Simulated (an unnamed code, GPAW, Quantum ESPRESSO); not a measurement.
# Bands by layer and vacuum level of monolayer GaS, part 7 of 9

How far below the vacuum do the levels of monolayer GaS lie, and where along the normal do they sit?

unnamed code, Quantum ESPRESSO 7.5 and GPAW 26.7.0; DFT, LDA, plane-wave PAW, default files, scalar-relativistic (the session's first sound run).

So far. Step 4 (Bands by layer): The largest force component on a free atom is 0.084 eV/Å. The relaxation held a dispersion term that this run leaves out, so the two needn't agree; the term doesn't enter the levels.

## 9. The same cell in GPAW

This step: DFT, LDA, PAW datasets of GPAW, plane waves, scalar-relativistic (GPAW 26.7.0).

GPAW, with its own PAW datasets and plane waves, is a further check on the main run's cell.

Input file run.py:

```python
import json
import numpy as np
from ase import Atoms
from ase.parallel import paropen
from gpaw import GPAW, PW, FermiDirac, Mixer, MixerDif, setup_paths

atoms = Atoms(['S', 'Ga', 'Ga', 'S'],
              cell=[[3.603649, 0.0, 0.0], [-1.801824, 3.120851, 0.0], [0.0, 0.0, 19.567396]],
              scaled_positions=[[0.333333, 0.666667, 0.613844], [0.666667, 0.333333, 0.560955], [0.666667, 0.333333, 0.439045], [0.0, 0.0, 0.386156]],
              pbc=(True, True, True))
params = dict(mode=PW(420),
              xc='LDA',
              kpts={'size': (12, 12, 1), 'gamma': True},
              occupations=FermiDirac(0.02),
              nbands=-8,
              maxiter=200,
              txt='gs.txt',
              mixer=Mixer(0.05, 8, 80))
atoms.calc = calc = GPAW(**params)
atoms.get_potential_energy()
ef = calc.get_fermi_level()
nk, ns = len(calc.get_ibz_k_points()), calc.get_number_of_spins()
out = dict(free=atoms.get_potential_energy(force_consistent=True), ef=ef, nel=calc.get_number_of_electrons(), cell=atoms.cell[:], frac=atoms.get_scaled_positions(wrap=False),
           eig=[[calc.get_eigenvalues(k, s) for k in range(nk)] for s in range(ns)], forces=atoms.get_forces(apply_constraint=False))
out['v'] = calc.get_electrostatic_potential().mean(axis=(0, 1))
out['site_potential'] = calc.get_atomic_electrostatic_potentials()
dos = calc.dos(shift_fermi_level=False)
e = ef + np.arange(-30, 12, 0.05)
out['e'], out['dos'] = e - ef, dos.raw_dos(e, width=0.12)
kpts = [[0.333333, 0.333333, 0.0], [0.316667, 0.316667, 0.0], [0.3, 0.3, 0.0], [0.283333, 0.283333, 0.0], ..., [0.35, 0.3, 0.0]]  # list cut here
bands = calc.fixed_density(kpts=kpts, symmetry='off', txt='bands.txt', convergence={'bands': -2})
out['band_e'] = [[bands.get_eigenvalues(k, s) for k in range(len(kpts))] for s in range(ns)]
bands.write('bands.gpw', mode='all')
with paropen('out.json', 'w') as f:
    json.dump(out, f, default=lambda a: a.tolist())
```

Started as:

```sh
> OMP_NUM_THREADS=1 mpirun -n 4 gpaw python run.py > run.log
```

Numbers of over 12 decimals in the logs are rounded to 6 here.

The program printed:

```text
__  _  _
 | _ |_)|_||  |
 |__||  | ||/\| - 26.7.0

units:  Angstrom and eV
cores:  4
OpenMP: True

Versions:

Paths:

Git-hashes:

OMP_NUM_THREADS: 1

Environment variables:
  GPAW_CPUPY:          False
  GPAW_DEBUG:          False
  GPAW_MPI_BACKEND:    cgpaw
  GPAW_MPI_OPTIONS:    None
  GPAW_NO_C_EXTENSION: False
  GPAW_NO_GPU_MPI:     False
  GPAW_TRACE:          False
  GPAW_USE_GPUS:       False

Input parameters:
  mode=PW(ecut=420.0),
  kpts=MonkhorstPack(size=(12, 12, 1), gamma=True),
  maxiter=200,
  mixer=Pulay(name='pulay', nmaxold=8, beta=0.05, weight=80, sigma=0.015, g_ss=None),
  nbands=-8,
  occupations=Occupations(name='fermi-dirac', width=0.02, fixmagmom=False),
  xc=XC(name='LDA')

Diagonalizing LCAO Hamiltonian
Converting LCAO to pw mode

         S

            Ga

            Ga

       S

Atoms  # Å, Bohr magnetons
|   | symbol |         x |        y |         z |    initial magnetic moments |
|---|--------|-----------|----------|-----------|-----------------------------|
| 0 |      S | -0.000001 | 2.080568 | 12.011329 | ( 0.0000,  0.0000,  0.0000) |
| 1 |     Ga |  1.801826 | 1.040283 | 10.976429 | ( 0.0000,  0.0000,  0.0000) |
| 2 |     Ga |  1.801826 | 1.040283 |  8.590967 | ( 0.0000,  0.0000,  0.0000) |
| 3 |      S |  0.000000 | 0.000000 |  7.556067 | ( 0.0000,  0.0000,  0.0000) |

Unit cell  # Å
| periodic |         x |        y |         z |   lengths |     angles |
|----------|-----------|----------|-----------|-----------|------------|
|      yes |  3.603649 | 0.000000 |  0.000000 |  3.603649 |  90.000000 |
|      yes | -1.801824 | 3.120851 |  0.000000 |  3.603648 |  90.000000 |
|      yes |  0.000000 | 0.000000 | 19.567396 | 19.567396 | 119.999998 |

Number of symmetries: 1
Symmetry operations  # r_c * U_cc + t_c -> r_c
|   | kind |            matrix            |
|---|------|------------------------------|
| 0 |  E   |  1, 0, 0,  0, 1, 0,  0, 0, 1 |

BZ-sampling:
  Number of BZ points: 144
  Number of IBZ points: 74

  Monkhorst-Pack size: [12, 12, 1]
  Monkhorst-Pack shift: [0.041667, 0.041667, 0.0]

K-points  # in reciprocal-cell coordinates
|     |                                coordinates |     weight |
|-----|--------------------------------------------|------------|
|   0 | ( -0.00000000,  -0.00000000,   0.00000000) | 0.00694444 |
|   1 | ( -0.00000000,   0.08333333,   0.00000000) | 0.01388889 |
|   2 | ( -0.00000000,   0.16666667,   0.00000000) | 0.01388889 |
|   3 | ( -0.00000000,   0.25000000,   0.00000000) | 0.01388889 |
|   4 | ( -0.00000000,   0.33333333,   0.00000000) | 0.01388889 |
|   5 | ( -0.00000000,   0.41666667,   0.00000000) | 0.01388889 |
|   6 | ( -0.00000000,   0.50000000,   0.00000000) | 0.00694444 |
|   7 | (  0.08333333,  -0.41666667,   0.00000000) | 0.01388889 |
|   8 | (  0.08333333,  -0.33333333,   0.00000000) | 0.01388889 |
|   9 | (  0.08333333,  -0.25000000,   0.00000000) | 0.01388889 |
| ... |                                            |            |
|  73 | (  0.50000000,   0.50000000,   0.00000000) | 0.00694444 |

Plane wave coefficients: 4344
Cutoff: 420.0 eV

Spin-components: 1 (collinear spins)
Bands:           17
Projectors:      20
Spin-degeneracy: 2
Datatype:        complex128

  Storage: CPU
  Wave functions: 85_121_312 bytes (21_280_328 per core)
  Projectors: 115_164_128 bytes (28_791_032 per core)

Parallelization:
  kpt:    4
  domain: 1
  band:   1

Density:
  Valence electrons: 18.0
  Components: 1
  Grid points: [18 18 96]
  Charge: 0.0  # |e|

Potential:
  Grid points: [18 18 96]

species:
  S:
    name:    Sulfur
    Z:       16.0
    valence: 6
    core:    10
    charge:  0.0  # [|e|]
    file:    S.LDA.gz
    compensation charges:
      type: gauss
      rc: 0.24  # [Å]
      lmax: 2
    cutoffs:
      filter: 1.77  # [Å]
      core: 1.66  # [Å]
    projectors
    | kind |    occ | energy [eV] | rcut [Å] |
    |------|--------|-------------|----------|
    |   3s |  2.000 |     -17.278 |    0.974 |
    |   3p |  4.000 |      -7.106 |    0.979 |
    |    s |        |       9.933 |    0.974 |
    |    p |        |      20.105 |    0.979 |
    |    d |        |       0.000 |    0.900 |

    Using partial waves for S as LCAO basis

  Ga:
    name:    Gallium
    Z:       31.0
    valence: 3
    core:    28
    charge:  0.0  # [|e|]
    file:    Ga.LDA.gz
    compensation charges:
      type: gauss
      rc: 0.37  # [Å]
      lmax: 2
    cutoffs:
      filter: 2.06  # [Å]
      core: 4.17  # [Å]
    projectors
    | kind |    occ | energy [eV] | rcut [Å] |
    |------|--------|-------------|----------|
    |   4s |  2.000 |      -9.167 |    1.164 |
    |   4p |  1.000 |      -2.734 |    1.164 |
    |    s |        |      18.045 |    1.164 |
    |    p |        |      24.478 |    1.164 |
    |    d |        |       0.000 |    1.164 |

    Using partial waves for Ga as LCAO basis

Reference energy: -127265.280093  # eV

eigensolver:
  PPCG
  Converge bands: occupied
  niter=2

density mixing:
  Pulay-Mixer
  Linear mixing parameters: 0.05
  Old densities: 8
  Fourier metric: weight=80, sigma=0.015

occupation numbers:
  Fermi-Dirac:
    width: 0.0200  # eV

poisson solver:
  ecut: 3360.0  # eV

xc functional:
  name: None

convergence criteria:
- Maximum [total energy] change in last 3 cyles: 0.0005 eV / valence electron
- Maximum integral of absolute [dens]ity change: 0.0001 electrons / valence electron
- Maximum integral of absolute [eigenst]ate change: 4e-08 eV^2 / valence electron
maximum number of iterations: 200

SCF iterations
|iter     |      energy | eigst |  dens |
|---------|-------------|-------|-------|
|iter:   1|  -19.333323 | -0.20 |       |
|iter:   2|  -19.279866 | -1.68 | -0.92 |
|iter:   3|  -19.009152 | -2.03 | -0.96 |
|iter:   4|  -18.979045 | -2.73 | -1.22 |
|iter:   5|  -18.949802 | -2.52 | -1.35 |
|iter:   6|  -18.955550 | -2.98 | -1.65 |
|iter:   7|  -18.941907 | -3.01 | -1.83 |
|iter:   8|  -18.941894 | -4.61 | -2.57 |
|iter:   9|  -18.941733c| -4.85 | -2.75 |
|iter:  10|  -18.941736c| -6.17 | -3.42 |
|iter:  11|  -18.941727c| -5.98 | -3.32 |
|iter:  12|  -18.941726c| -7.46c| -4.05c|

Converged in 12 steps
Energy contributions relative to reference atoms: (reference = -127265.280093)

Energy contributions:
  Kinetic:          45.669120
  Coulomb:         -41.131295
  Zero:              0.120860
  External:          0.000000
  Xc:              -23.600411
  Entropy:           0.000000
  Spinorbit:         0.000000
  ----------------------------
  Free energy:     -18.941726
  Extrapolated:    -18.941726

dipole moment: (-3.846355, -11.105244, -0.000280)  # |e|*Ang

Fermi level: -1.436
Eigenvalues  # (at kpt = [-0.000, -0.000, 0.000])
| band index |      eig [eV] | occ [0-2] |
|------------|---------------|-----------|
|          0 |       -16.033 |     2.000 |
|          1 |       -15.799 |     2.000 |
|          2 |        -8.567 |     2.000 |
|          3 |        -5.708 |     2.000 |
|          4 |        -3.534 |     2.000 |
|          5 |        -3.534 |     2.000 |
|          6 |        -3.455 |     2.000 |
|          7 |        -3.455 |     2.000 |
|          8 |        -2.484 |     2.000 |
|          9 |        -0.219 |     0.000 |
|         10 |         0.891 |     0.000 |
|         11 |         2.603 |     0.000 |
|         12 |         2.603 |     0.000 |
|         13 |         3.428 |     0.000 |
|         14 |         3.438 |     0.000 |
|         15 |         3.804 |     0.000 |
|         16 |         3.804 |     0.000 |

Gap: 2.137 eV
Transition (v -> c):
  (s=0, k=10, n=8, [0.08, -0.17, 0.00]) -> (s=0, k=0, n=9, [-0.00, -0.00, 0.00])
Direct/indirect transitions are different
Direct gap: 2.265 eV
Transition at: (s=0, k=0, n=8, [-0.00, -0.00, 0.00])

Forces  # eV/Ang
|        x |        y |        z |
|----------|----------|----------|
|  0.00003 | -0.00002 |  0.31220 |  # S    0
| -0.00003 |  0.00002 | -0.09093 |  # Ga   1
| -0.00002 |  0.00001 |  0.09095 |  # Ga   2
|  0.00001 | -0.00001 | -0.31229 |  # S    3

```

Hardware: 4 MPI ranks of Arm Neoverse V1, shared host.

Numbers from this step:

```
free energy                                                         : -18.94 eV
Fermi energy                                                        : -1.436 eV
gap on the k-mesh                                                   : 2.137 eV
ionisation potential, upper face                                    : 6.263 eV
upper vacuum level less the lowest empty level (Kohn–Sham affinity) : 4.126 eV
ionisation potential, lower face                                    : 6.263 eV
```

A(k,E), total over k along the path and E. Zero: valence-band maximum.

Ten even steps from '_' (0.0 eV⁻¹) to '@' (6.7 eV⁻¹), each cell a mean:
```
::::....::--====--::::______::::::--..::..________::..++--::
++++====::....__::..__::::::________..::::--::..::..::::--++
____________________..______..::::::::....::------==::..____
______________________::::::..________..::--::::..__________
____________________________________________________________
____________________________________________________________
____________________________________________________________
____________________________________________________________
__________..::::::::::::::::::::::::::..____________________
______..::..__________________________..::::________________
__..::..__________..==%%@@@@==::__________..::::::::::::..__
::::____________====++::__::++======::__________________..::
====::::::::--==..==::______..--....--++**==--::::::::======
__..::____--++::--..__________..--::::::::--++****==--..____
______::++--__::..__..........__..::______..::..::==..______
______==--::::__::::............::..::::::..________--::____
--====________..__________________::__________________--++--
::__________::______________________::____________________::
__________::__________________________..____________________
______..::____________________________..::__________________
::::::..__..::::::::::::::::::::::::::..__::::____..::::::::
______::::..__________________________..::....::::..________
```
Columns: k along the path (Å⁻¹) from 0 to 2.75; rows upwards: E (eV) from -6.78 to 4.04.

Peaks of A(k,E) at the labelled points: for each region the eleven nearest the zero at most, each over 6 % of that point's highest, and the highest may be left out; weight and spread sum the levels within three half widths or 0.3 eV, so near peaks share levels. Peaks of the spectral function, the first 40 of 65 rows:

| point | weight on | E (eV) | A (1/eV) | weight near the peak | rms spread of levels (eV) |
| --- | --- | --- | --- | --- | --- |
| K | total | -6.06 | 6.361 | 1 | 0 |
| K | total | -4.36 | 12.68 | 2 | 0 |
| K | total | -2.06 | 12.39 | 2 | 0 |
| K | total | -1.56 | 6.402 | 1 | 0 |
| K | total | 3.44 | 12.39 | 2 | 0 |
| K | total | 3.96 | 6.376 | 1 | 0 |
| K | top | -6.06 | 2.775 | 0.437 | 0 |
| K | top | -4.36 | 5.393 | 0.851 | 0 |
| K | top | -2.06 | 4.93 | 0.798 | 0 |
| K | top | -1.56 | 1.369 | 0.21 | 0 |
| K | top | 3.44 | 2.873 | 0.463 | 0 |
| K | top | 3.96 | 2.064 | 0.325 | 0 |
| K | middle | -6.06 | 0.81 | 0.127 | 0 |
| K | middle | -4.36 | 1.89 | 0.298 | 0 |
| K | middle | -2.06 | 2.529 | 0.404 | 0 |
| K | middle | -1.56 | 3.663 | 0.58 | 0 |
| K | middle | 3.44 | 6.645 | 1.074 | 0 |
| K | middle | 3.96 | 2.248 | 0.349 | 0 |
| Γ | total | -6.22 | 6.152 | 1 | 0 |
| Γ | total | -3.36 | 6.221 | 1 | 0 |
| Γ | total | -1.16 | 16.4 | 4 | 0.04 |
| Γ | total | -1.1 | 16.45 | 4 | 0.04 |
| Γ | total | -0.12 | 6.282 | 1 | 0 |
| Γ | total | 2.14 | 6.378 | 1 | 0 |
| Γ | total | 3.24 | 6.257 | 1 | 0 |
| Γ | top | -6.22 | 1.25 | 0.203 | 0 |
| Γ | top | -3.36 | 2.45 | 0.394 | 0 |
| Γ | top | -1.16 | 7.707 | 1.886 | 0.04 |
| Γ | top | -1.1 | 7.789 | 1.886 | 0.04 |
| Γ | top | -0.12 | 2.285 | 0.363 | 0 |
| Γ | top | 2.14 | 2.668 | 0.418 | 0 |
| Γ | top | 3.24 | 2.767 | 0.443 | 0 |
| Γ | middle | -6.22 | 3.652 | 0.594 | 0 |
| Γ | middle | -3.36 | 1.321 | 0.213 | 0 |
| Γ | middle | -1.18 | 1.009 | 0.228 | 0.039 |
| Γ | middle | -0.12 | 1.71 | 0.274 | 0 |
| Γ | middle | 2.14 | 1.041 | 0.163 | 0 |
| Γ | middle | 3.24 | 0.722 | 0.115 | 0 |
| M | total | -6.4 | 6.271 | 1 | 0 |
| M | total | -2.84 | 7.094 | 2 | 0.081 |

The planar mean, electrostatic potential oscillates, so the rows of the table below give means over windows of 1 Å about each position, cut where the curve ends. Its maxima inside the range that stand out by 2 % of the span (Å: eV): 8.2: -8.63, 9.8: 2.75, 11.4: -8.63. Its minima: 7.5: -14.6, 8.6: -9.99, 11.0: -9.99, 12.0: -14.6.

From the valence-band maximum. Planar mean, electrostatic potential against z; means over each step:

```csv
z (Å),"planar mean, electrostatic potential (eV)"
0,6.26
1,6.26
2,6.26
3,6.26
4,6.26
5,6.24
6,5.75
7,-2.56
8,-10.9
9,-4.38
10,1.26
11,-8.24
12,-10.6
13,3.41
14,6.13
15,6.26
16,6.26
17,6.26
18,6.26
19,6.26
```

The DOS has structure finer than the step of the table below, so its rows give means over 0.5 eV, whole bins alone (the curve runs from -14.9 to 5.67 eV). Peaks (eV: height): -12.13: 4.91, -6.13: 4.44, -3.43: 4.96, -2.43: 6.52, 3.67: 4.88, 4.27: 2.92, 5.27: 4.13.

Table of DOS by E, zero at the valence-band maximum; means over each step:

E (eV), DOS (states/eV/cell) and a bar:
```
    -14.5       0.00 
    -14.0       0.02 
    -13.5       0.89 #####
    -13.0       1.71 ##########
    -12.5       2.54 ###############
    -12.0       2.82 #################
    -11.5       0.02 
    -11.0       0.00 
    -10.5       0.00 
    -10.0       0.00 
     -9.5       0.00 
     -9.0       0.00 
     -8.5       0.00 
     -8.0       0.00 
     -7.5       0.06 
     -7.0       1.62 ##########
     -6.5       1.47 #########
     -6.0       2.70 ################
     -5.5       0.61 ####
     -5.0       0.41 ##
     -4.5       0.41 ##
     -4.0       1.17 #######
     -3.5       3.30 ####################
     -3.0       2.39 ##############
     -2.5       4.96 ##############################
     -2.0       3.38 ####################
     -1.5       1.51 #########
     -1.0       1.68 ##########
     -0.5       1.09 #######
      0.0       1.24 #######
      0.5       0.00 
      1.0       0.00 
      1.5       0.00 
      2.0       0.03 
      2.5       0.91 ######
      3.0       2.81 #################
      3.5       3.78 #######################
      4.0       2.58 ################
      4.5       1.78 ###########
      5.0       1.52 #########
```

Levels are drawn here with a half width of 0.05 eV, so heights of A(k,E) don't compare between steps with other widths.

(Part 7 of 9 ends here.)

[Logs are printed without paths, hosts, clocks, repeated set-up lines and the standing remarks that a program may print on its own settings, such as how far it seeks lower states.]

[Hosts, paths, dates, database ids (printed as entryN), source tags and the programs' standing remarks are cut or masked in the printed files.]

[Maps of the electrostatic potential energy from the unnamed code leave out the sawtooth potential of an applied field or a dipole correction, so their vacuum need not be flat; work functions include it.]
